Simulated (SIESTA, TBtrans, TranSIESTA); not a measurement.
# Conductance, mean transmission and shot noise of a one-atom nickel contact from the channels of a monatomic chain

When a nickel wire is pulled until one atom joins its two halves, its resistance is set by the number of quantum channels through that atom and by how well they transmit. Anyone who uses such a junction as a circuit element or a source of spin-polarised current needs to know how large its conductance can be. We estimate this limit from a perfect nickel chain, then use a measured conductance to infer the mean transmission and the greatest possible noise.

## Current in one channel

Consider electrons of one spin in a one-dimensional band. In a length $L$, a state with velocity $v_z>0$ carries the current $ev_z/L$. The number of right-moving states per unit length and energy is

$$\frac{1}{2\pi}\frac{dk}{dE}=\frac{1}{hv_z}.$$

The velocity cancels in the product, leaving a current $e/h$ per unit energy. A bias $V$ opens an energy window $eV$, so a fully open channel has conductance $e^2/h$ per spin, whether its band is steep or flat.

If channel $n$ transmits with probability $\tau_n$, then

$$G=\frac{e^2}{h}\sum_n\tau_n ,\qquad g=\frac{G}{G_0}=\frac12\sum_n\tau_n ,\qquad G_0=\frac{2e^2}{h},$$

where the sum runs over the channels of both spins. This assumes independent electrons, elastic passage, no spin flips, and transmissions that are constant across the bias window.

## How many channels?

If all current passes through the orbitals of one atom, the neck has at most one channel per valence orbital and spin. An s metal has one. Nickel, with 4s and 3d orbitals, can have up to six per spin, provided that the d states reach the Fermi level.

A perfect infinite chain has no place where an electron is reflected. Each band crossing the Fermi level with positive velocity therefore has $\tau_n=1$, and

$$g_{chain}=\frac{N_\uparrow+N_\downarrow}{2}.$$

This bounds the conductance of a long chain of the same bond length between electrodes. For a single atom it is an estimate, because the atom's surroundings differ from those in a chain.

A bulk cross-section offers a second scale. Transverse wave vectors have density $A/(2\pi)^2$, so an area $A$ carries $AS_\perp/(2\pi)^2$ channels per spin, where $S_\perp$ is the projected area of the Fermi surface. With $A$ the area of one surface atom, this gives a count per atom; it is not used here.

## From conductance to noise

At low temperature each attempt to pass a channel either succeeds or fails, with variance $\tau_n(1-\tau_n)$. The noise relative to that of independent, rare charges, $2eI$, is the Fano factor

$$F=\frac{\sum_n\tau_n(1-\tau_n)}{\sum_n\tau_n}.$$

For a fixed conductance and number of channels, $\sum_n\tau_n^2$ is smallest when all transmissions are equal. Hence

$$\bar\tau=\frac{g_{exp}}{g_{chain}},\qquad F\le F_{max}=1-\bar\tau .$$

## The nickel contact

| quantity | symbol | value | unit | origin |
| --- | --- | --- | --- | --- |
| open channels of the perfect monatomic chain, spin up, at the Fermi level | $N_\uparrow$ | 1.00 | – | computed [1] |
| the same, spin down | $N_\downarrow$ | 6.00 | – | computed [1] |
| level of the chain calculation | $\text{level}$ | PBE, DZP atomic-orbital basis | – | computed [1] |
| band edges of the lead in the range that matters, with its channels per spin below and above | $\text{edges}$ | +0.06 eV: 3.5 to 2.5 | – | computed [1] |
| measured conductance (used only for the inverse steps): mean conductance of single-atom Ni-Ni contact, first peak of conductance histogram | $g_{exp}$ | 1.6 | G₀ | measured [2] |
| bias for the current and noise | $V$ | 50 | mV | chosen condition |

[1] Computed: TBtrans 5.4.2, PBE, numerical atomic orbitals (DZP), PseudoDojo norm-conserving files converted to PSML; open system by non-equilibrium Green functions.

[2] Measured: "Analysis of the Kondo effect in ferromagnetic atomic-sized contacts" (2012, arXiv:1208.5257); 4.2 K; STM break junction, conductance histogram at 100 mV bias; homogeneous contact between two Ni wires, cleaned by repeated indentation; Statistical mean from histogram over many contacts of differing, unknown atomic geometry; two-terminal at 100 mV bias, not one defined structure.

Constants: $G_0$ = 7.7481×10⁻⁵ S.

The chain was computed at a single bond length, clearly shorter than the distance between neighbouring atoms in bulk nickel. At this spacing the perfect chain has the conductance

$$g_{chain}=\frac{1.00+6.00}{2}=3.50$$

in units of $G_0$. Its resistance, with $1\ \mathrm{k\Omega}=10^3\ \Omega$, is

$$R_{chain}=\frac{1}{G_0g_{chain}}=\frac{10^{-3}}{7.7481\times10^{-5}\times3.50}=3.69\ \mathrm{k\Omega}.$$

This resistance remains even though nothing scatters in the chain.

The measured mean conductance, $1.6\,G_0$, gives

$$R_{exp}=\frac{10^{-3}}{7.7481\times10^{-5}\times1.6}=8.07\ \mathrm{k\Omega}.$$

At a bias of 50 mV the current is

$$I=G_0g_{exp}V=7.7481\times10^{-5}\times1.6\times50\times10^{-3}\times10^{6}=6.20\ \mathrm{\mu A}.$$

The measured conductance has two figures, so the last digit of both results carries no weight.

The mean transmission of the chain's seven spin channels and the greatest Fano factor follow:

$$\bar\tau=\frac{1.6}{3.50}=0.46,\qquad F_{max}=1-0.46=0.54 .$$

If the chain's channels are the only ones, a contact at the mean conductance thus has at most about half the noise $2eI$. If a few channels are almost fully open and the others almost closed, the noise is much smaller.

| quantity | estimate | reference | unit | estimate less reference |
| --- | --- | --- | --- | --- |
| conductance, perfect chain | 3.50 | 1.6 (a) | G₀ | +1.90 (+119 %) |
| conductance, perfect chain, against a second study | 3.50 | 1.3 (b) | G₀ | +2.20 (+169 %) |

(a) Measured, as in [2].

(b) Measured: "Molecule-assisted ferromagnetic atomic chain formation" (2014, arXiv:1411.1692); mechanically controllable break junction, conductance histogram; clean Ni wire broken in cryogenic vacuum, 50 mV bias; Statistical histogram peak over many contact geometries at 50 mV bias, not one defined atomic structure.

## Why the chain conducts too well

The chain estimate is more than twice either measured value. The two measurements differ by only $0.3\,G_0$, so their scatter does not explain the miss. Both are histogram values over many contacts, mostly a single atom or a dimer between two tips, rather than long chains.

The main cause to consider is reflection, which the perfect chain lacks. The directional d orbitals may match the states of real electrodes poorly, which would leave their channels only partly open. The calculations contain no such electrodes, but one for the same chain with a single bond stretched by about 0.9 Å shows how strongly a weak link can reflect: the conductance falls to about $1.1\,G_0$, mostly because the minority channels close, while the majority channel stays almost open.

A second possible cause is the band edge 0.06 eV above the Fermi level. Above it the conductance of the chain falls from 3.5 to $2.5\,G_0$, which means that two spin channels close. If the minority d bands of a real contact lie slightly lower, this pair is filled and closed. That would remove $1.0\,G_0$, about half of the miss, and the remaining $0.9\,G_0$ would still call for imperfect transmission. In the stretched chain the conductance falls even further, although the chain on either side keeps all its open channels. Whether the d bands of a real contact, whose bonds may be longer than the chain's, do lie lower is not tested here.

The measured value also says something about spin. Since $G_0$ is twice $e^2/h$, it equals $2\times1.6=3.2$ in units of $e^2/h$, more than the two spin channels of an s metal can carry, so d states must take part. If the chain's channel count holds and both electrodes are magnetised in the same direction, majority electrons supply at most $1\,e^2/h$. Minority electrons then supply at least $2.2\,e^2/h$, and the current is spin-polarised.

## The input that limits the accuracy

The weakest input is the minority channel number $N_\downarrow$. The edge lies so close to the Fermi level that lowering the bands by little more than 0.06 eV closes two channels, and another bond length or functional could shift them by as much. The count in the table belongs to one short bond length and one functional, and how it changes with either is not examined here. A contact under tension may have longer bonds, for which the number of channels, and with it $g_{chain}$, $\bar\tau$ and $F_{max}$, may differ.

The chain conductance is proportional to $N_\uparrow+N_\downarrow$, and each spin channel lost lowers it by $0.5\,G_0$. At fixed measured conductance, $\bar\tau$ varies as the inverse of this total. Closing the pair at the edge would raise $\bar\tau$ to about 0.6 and lower $F_{max}$ to about 0.4. By comparison, the difference between the two measurements changes $\bar\tau$ by only about 0.1.

With its short bonds, the chain thus puts the largest conductance of a one-atom nickel contact at about $3.5\,G_0$, as an estimate and not a strict bound. The value for longer bonds remains open. The measured mean values reach less than half of it.

Wall times in the study that this comes from, which may hold more runs than are used here (PBE, spin-polarised, Ni, k-mesh 1×1×2, transverse mesh 1×1), all on 4 MPI ranks of Arm Neoverse V1, shared host:

| program | run | atoms | basis | runs | wall time |
| --- | --- | --- | --- | --- | --- |
| SIESTA | SCF | 4 | DZP | 3 | 4.5 to 5.7 s each |
| TranSIESTA | SCF | 12 | DZP | 1 | 2.7 min |
| TBtrans | transmission | 12 | DZP | 1 | 4.9 s |
| SIESTA | SCF | 4 | TZP | 1 | 7 s |
| TranSIESTA | SCF | 12 | TZP | 1 | 3.6 min |
| SIESTA | SCF | 4 | SZP | 1 | 5.8 s |
| SIESTA | SCF | 4 | DZ | 1 | 4.5 s |
| TranSIESTA | SCF | 12 | DZ | 1 | 82 s |

Each time is that of one step. Some steps read the files of earlier runs, which need not all be listed here.
